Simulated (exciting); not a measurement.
**Core excitons at the Ag L₃ edge of Ag3SI**

Wanted: the near-edge spectrum and the bound core excitons at the Ag L₃ edge of Ag3SI.

Method: X-ray absorption, core-level Bethe-Salpeter equation, exchange and statically screened direct term, Tamm-Dancoff, all-electron LAPW+lo LDA, in exciting sodium.

## Step 1: Starting point

It takes space group R3 (No. 146, trigonal). Conventional cell: a = 6.883 Å, b = 6.883 Å, c = 8.430 Å, α = 90.00°, β = 90.00°, γ = 120.00°. Nearest to I lie 6 Ag at 3.02 to 3.16 Å. Ag has 2 S at 2.52 to 2.54 Å and 4 Ag at 3.01 to 3.11 Å and 2 I at 3.02 to 3.16 Å nearest. Nearest to S lie 6 Ag at 2.52 to 2.54 Å. Farther neighbours and most contacts between anions are not listed.

Coordinates:

```
I Ag S
1.0
     3.44169    1.98706    2.81013
    -3.44169    1.98706    2.81013
     0.00000   -3.97412    2.81013
I Ag S
1 3 1
Direct
  0.50000 0.50000 0.50000
  0.88950 0.01750 0.53000
  0.01750 0.53000 0.88950
  0.53000 0.88950 0.01750
  0.03190 0.03190 0.03190
```

Differences between curves are given as r.m.s. difference over r.m.s. height.

## Step 2: Ground state

The species files are the program's own, with muffin-tin radii set in the input.

The input, input.xml:

```
<input>
  <title>Ag3SI</title>
  <structure speciespath="." autormt="false" epslat="1.0e-5">
    <crystal>
      <basevect>6.5038452570 3.7549968099 5.3103674153</basevect>
      <basevect>-6.5038452570 3.7549968099 5.3103674153</basevect>
      <basevect>0.0000000000 -7.5099936199 5.3103674153</basevect>
    </crystal>
    <species speciesfile="I.xml" rmt="2.300">
      <atom coord="0.5000000000 0.5000000000 0.5000000000"/>
    </species>
    <species speciesfile="Ag.xml" rmt="2.300">
      <atom coord="0.8895000000 0.0175000000 0.5300000000"/>
      <atom coord="0.0175000000 0.5300000000 0.8895000000"/>
      <atom coord="0.5300000000 0.8895000000 0.0175000000"/>
    </species>
    <species speciesfile="S.xml" rmt="2.300">
      <atom coord="0.0319000000 0.0319000000 0.0319000000"/>
    </species>
  </structure>
  <groundstate do="fromscratch" xctype="LDA_PW" ngridk="3 3 3" rgkmax="7" gmaxvr="14" nempty="8" swidth="0.001" maxscl="100" epsengy="1e-5"/>
</input>
```

The run is started by

```sh
$ OMP_NUM_THREADS=1 mpirun -n 4 exciting
```

Log:

```text
EXCITING SODIUM started
********************************************************************************
* Ground-state run starting from atomic densities                              *
********************************************************************************
+ Starting initialization                                                      +
 Lattice vectors (cartesian) :
      6.5038452570      3.7549968099      5.3103674153
     -6.5038452570      3.7549968099      5.3103674153
      0.0000000000     -7.5099936199      5.3103674153
 Reciprocal lattice vectors (cartesian) :
      0.4830361931      0.2788810761      0.3943974001
     -0.4830361931      0.2788810761      0.3943974001
      0.0000000000     -0.5577621522      0.3943974001
 Unit cell volume                           :     778.1361515262
 Brillouin zone volume                      :       0.3187748223
 Species :    1 (I)
     parameters loaded from                 :    I.xml
     name                                   :    iodine
     nuclear charge                         :     -53.00000000
     electronic charge                      :      53.00000000
     atomic mass                            :  231332.69700000
     muffin-tin radius                      :       2.30000000
     # of radial points in muffin-tin       :     400
     atomic positions (lattice) :
       1 :   0.00000000  0.00000000  0.00000000
 Species :    2 (Ag)
     parameters loaded from                 :    Ag.xml
     name                                   :    silver
     nuclear charge                         :     -47.00000000
     electronic charge                      :      47.00000000
     atomic mass                            :  196631.69970000
     muffin-tin radius                      :       2.30000000
     # of radial points in muffin-tin       :     400
     atomic positions (lattice) :
       1 :   0.38950000  0.51750000  0.03000000
       2 :   0.51750000  0.03000000  0.38950000
       3 :   0.03000000  0.38950000  0.51750000
 Species :    3 (S)
     parameters loaded from                 :    S.xml
     name                                   :    sulphur
     nuclear charge                         :     -16.00000000
     electronic charge                      :      16.00000000
     atomic mass                            :   58452.74216000
     muffin-tin radius                      :       2.30000000
     # of radial points in muffin-tin       :     300
     atomic positions (lattice) :
       1 :   0.53190000  0.53190000  0.53190000
 Total number of atoms per unit cell        :       5
 Spin treatment                             :    spin-unpolarised
 Number of Bravais lattice symmetries       :      48
 Number of crystal symmetries               :       3
 k-point grid                               :       3    3    3
 Total number of k-points                   :      11
 k-point set is reduced with crystal symmetries
 R^MT_min * |G+k|_max (rgkmax)              :       7.00000000
 Species with R^MT_min                      :       1 (I)
 Maximum |G+k| for APW functions            :       3.04347826
 Maximum |G| for potential and density      :      14.00000000
 G-vector grid sizes                        :      45    45    45
 Total number of G-vectors                  :   36137
 Maximum angular momentum used for
     APW functions                          :       8
     computing H and O matrix elements      :       8
     potential and density                  :       8
     inner part of muffin-tin               :       2
 Total nuclear charge                       :    -210.00000000
 Total electronic charge                    :     210.00000000
 Total core charge                          :     130.00000000
 Total valence charge                       :      80.00000000
 Number of empty states                     :       8
 Total number of valence states             :      49
 Maximum Hamiltonian size                   :     430
 Maximum number of plane-waves              :     373
 Total number of local-orbitals             :      57
 Exchange-correlation type                  :       3
     Perdew-Wang, Phys. Rev. B 45, 13244 (1992)
 Smearing scheme                            :    Gaussian
 Smearing width                             :       0.00100000
 Using multisecant Broyden potential mixing
+ Ending initialization                                                        +
********************************************************************************
* Groundstate module started                                                   *
********************************************************************************
 Output level for this task is set to normal
+ Self-consistent loop started                                                 +
 Density and potential initialised from atomic data
+ SCF iteration number :    1                                                  +
 Total energy                               :    -23419.59196097
 _______________________________________________________________
 Fermi energy                               :         0.18671328
 Kinetic energy                             :     24625.87996868
 Coulomb energy                             :    -47412.18582167
 Exchange energy                            :      -613.53509473
 Correlation energy                         :       -19.75101325
 DOS at Fermi energy (states/Ha/cell)       :         0.00000000
 Electron charges :
     core                                   :       130.00000000
     core leakage                           :         0.00124254
     valence                                :        80.00000000
     interstitial                           :         9.87793524
     charge in muffin-tin spheres :
                  atom     1     I          :        49.91804159
                  atom     2    Ag          :        45.01025286
                  atom     3    Ag          :        45.01025286
                  atom     4    Ag          :        45.01025286
                  atom     5     S          :        15.17326458
     total charge in muffin-tins            :       200.12206476
     total charge                           :       210.00000000
 Estimated fundamental gap                  :         0.01225219
        valence-band maximum at    5      0.6667  0.3333  0.0000
     conduction-band minimum at    1      0.0000  0.0000  0.0000
[... further iterations ...]
| Convergence targets achieved. Performing final SCF iteration                 +
 Total energy                               :    -23448.57608663
 _______________________________________________________________
 Fermi energy                               :         0.16115427
 Kinetic energy                             :     24606.37666298
 Coulomb energy                             :    -47421.07445243
 Exchange energy                            :      -614.11139770
 Correlation energy                         :       -19.76689948
 DOS at Fermi energy (states/Ha/cell)       :         0.00000000
 Electron charges :
     core                                   :       130.00000000
     core leakage                           :         0.00123558
     valence                                :        80.00000000
     interstitial                           :         9.68938525
     charge in muffin-tin spheres :
                  atom     1     I          :        49.91565307
                  atom     2    Ag          :        45.19368104
                  atom     3    Ag          :        45.19368104
                  atom     4    Ag          :        45.19368104
                  atom     5     S          :        14.81391854
     total charge in muffin-tins            :       200.31061475
     total charge                           :       210.00000000
 Estimated fundamental gap                  :         0.01881983
        valence-band maximum at    5      0.6667  0.3333  0.0000
     conduction-band minimum at    1      0.0000  0.0000  0.0000
+ Self-consistent loop stopped                                                 +
 STATE.OUT is written
********************************************************************************
* Groundstate module stopped                                                   *
********************************************************************************
 Total time spent (seconds)                 :        70.93
| EXCITING SODIUM stopped                                                      =
```

It took 72 s on 4 MPI ranks of Intel Xeon at 2.70GHz, shared host.

The mesh shows a gap of 0.51 eV. Core levels (Dirac, from the valence top):

```
atom  level  energy (eV)
  Ag  2s1/2      -3718.7
  Ag  2p1/2      -3457.6
  Ag  2p3/2      -3282.5
  Ag  3s1/2       -677.8
  Ag  3p1/2       -573.8
  Ag  3p3/2       -542.9
  Ag  3d3/2       -358.1
  Ag  3d5/2       -351.9
```

## Step 3: A richer basis for the empty states

Each species file gets more local orbitals, built from u and its energy derivative at 0.15 Ha and u at 0.9 Ha.

input.xml is that of step 2.

The input, SPECIES.xml, added lines:

```
<lo l="L">  <!-- L = 0, 1, 2 -->
  <wf matchingOrder="0" trialEnergy="0.1500" searchE="false"/>
  <wf matchingOrder="1" trialEnergy="0.1500" searchE="false"/>
  <wf matchingOrder="0" trialEnergy="0.9000" searchE="false"/>
</lo>
```

The run is started by

```sh
$ OMP_NUM_THREADS=1 mpirun -n 4 exciting
```

Log:

```text
EXCITING SODIUM started
********************************************************************************
* Ground-state run starting from atomic densities                              *
********************************************************************************
+ Starting initialization                                                      +
[... lattice and species ...]
 Spin treatment                             :    spin-unpolarised
 Number of Bravais lattice symmetries       :      48
[...]
valence-band maximum at    6      0.3333  0.6667  0.0000
     conduction-band minimum at    1      0.0000  0.0000  0.0000
+ Self-consistent loop stopped                                                 +
 STATE.OUT is written
********************************************************************************
* Groundstate module stopped                                                   *
********************************************************************************
 Total time spent (seconds)                 :        62.45
| EXCITING SODIUM stopped                                                      =
[key lines of the parts left out:]
Total energy                               :    -23448.57747886
Fermi energy                               :         0.16161540
```

Run time: 64 s. Hardware: 4 MPI ranks.

Against the first ground state the total energy moves by -8 meV an atom and the gap by 0.00 eV.

[end of part 1 of 3]

[Banner, clock and machine lines of the logs are left out without a mark of their own.]

[Logs are printed without paths, hosts, clocks, repeated set-up lines and the standing remarks that a program may print on its own settings, such as how far it seeks lower states.]

[Hosts, paths, dates, database ids (printed as entryN), source tags and the programs' standing remarks are cut or masked in the printed files.]
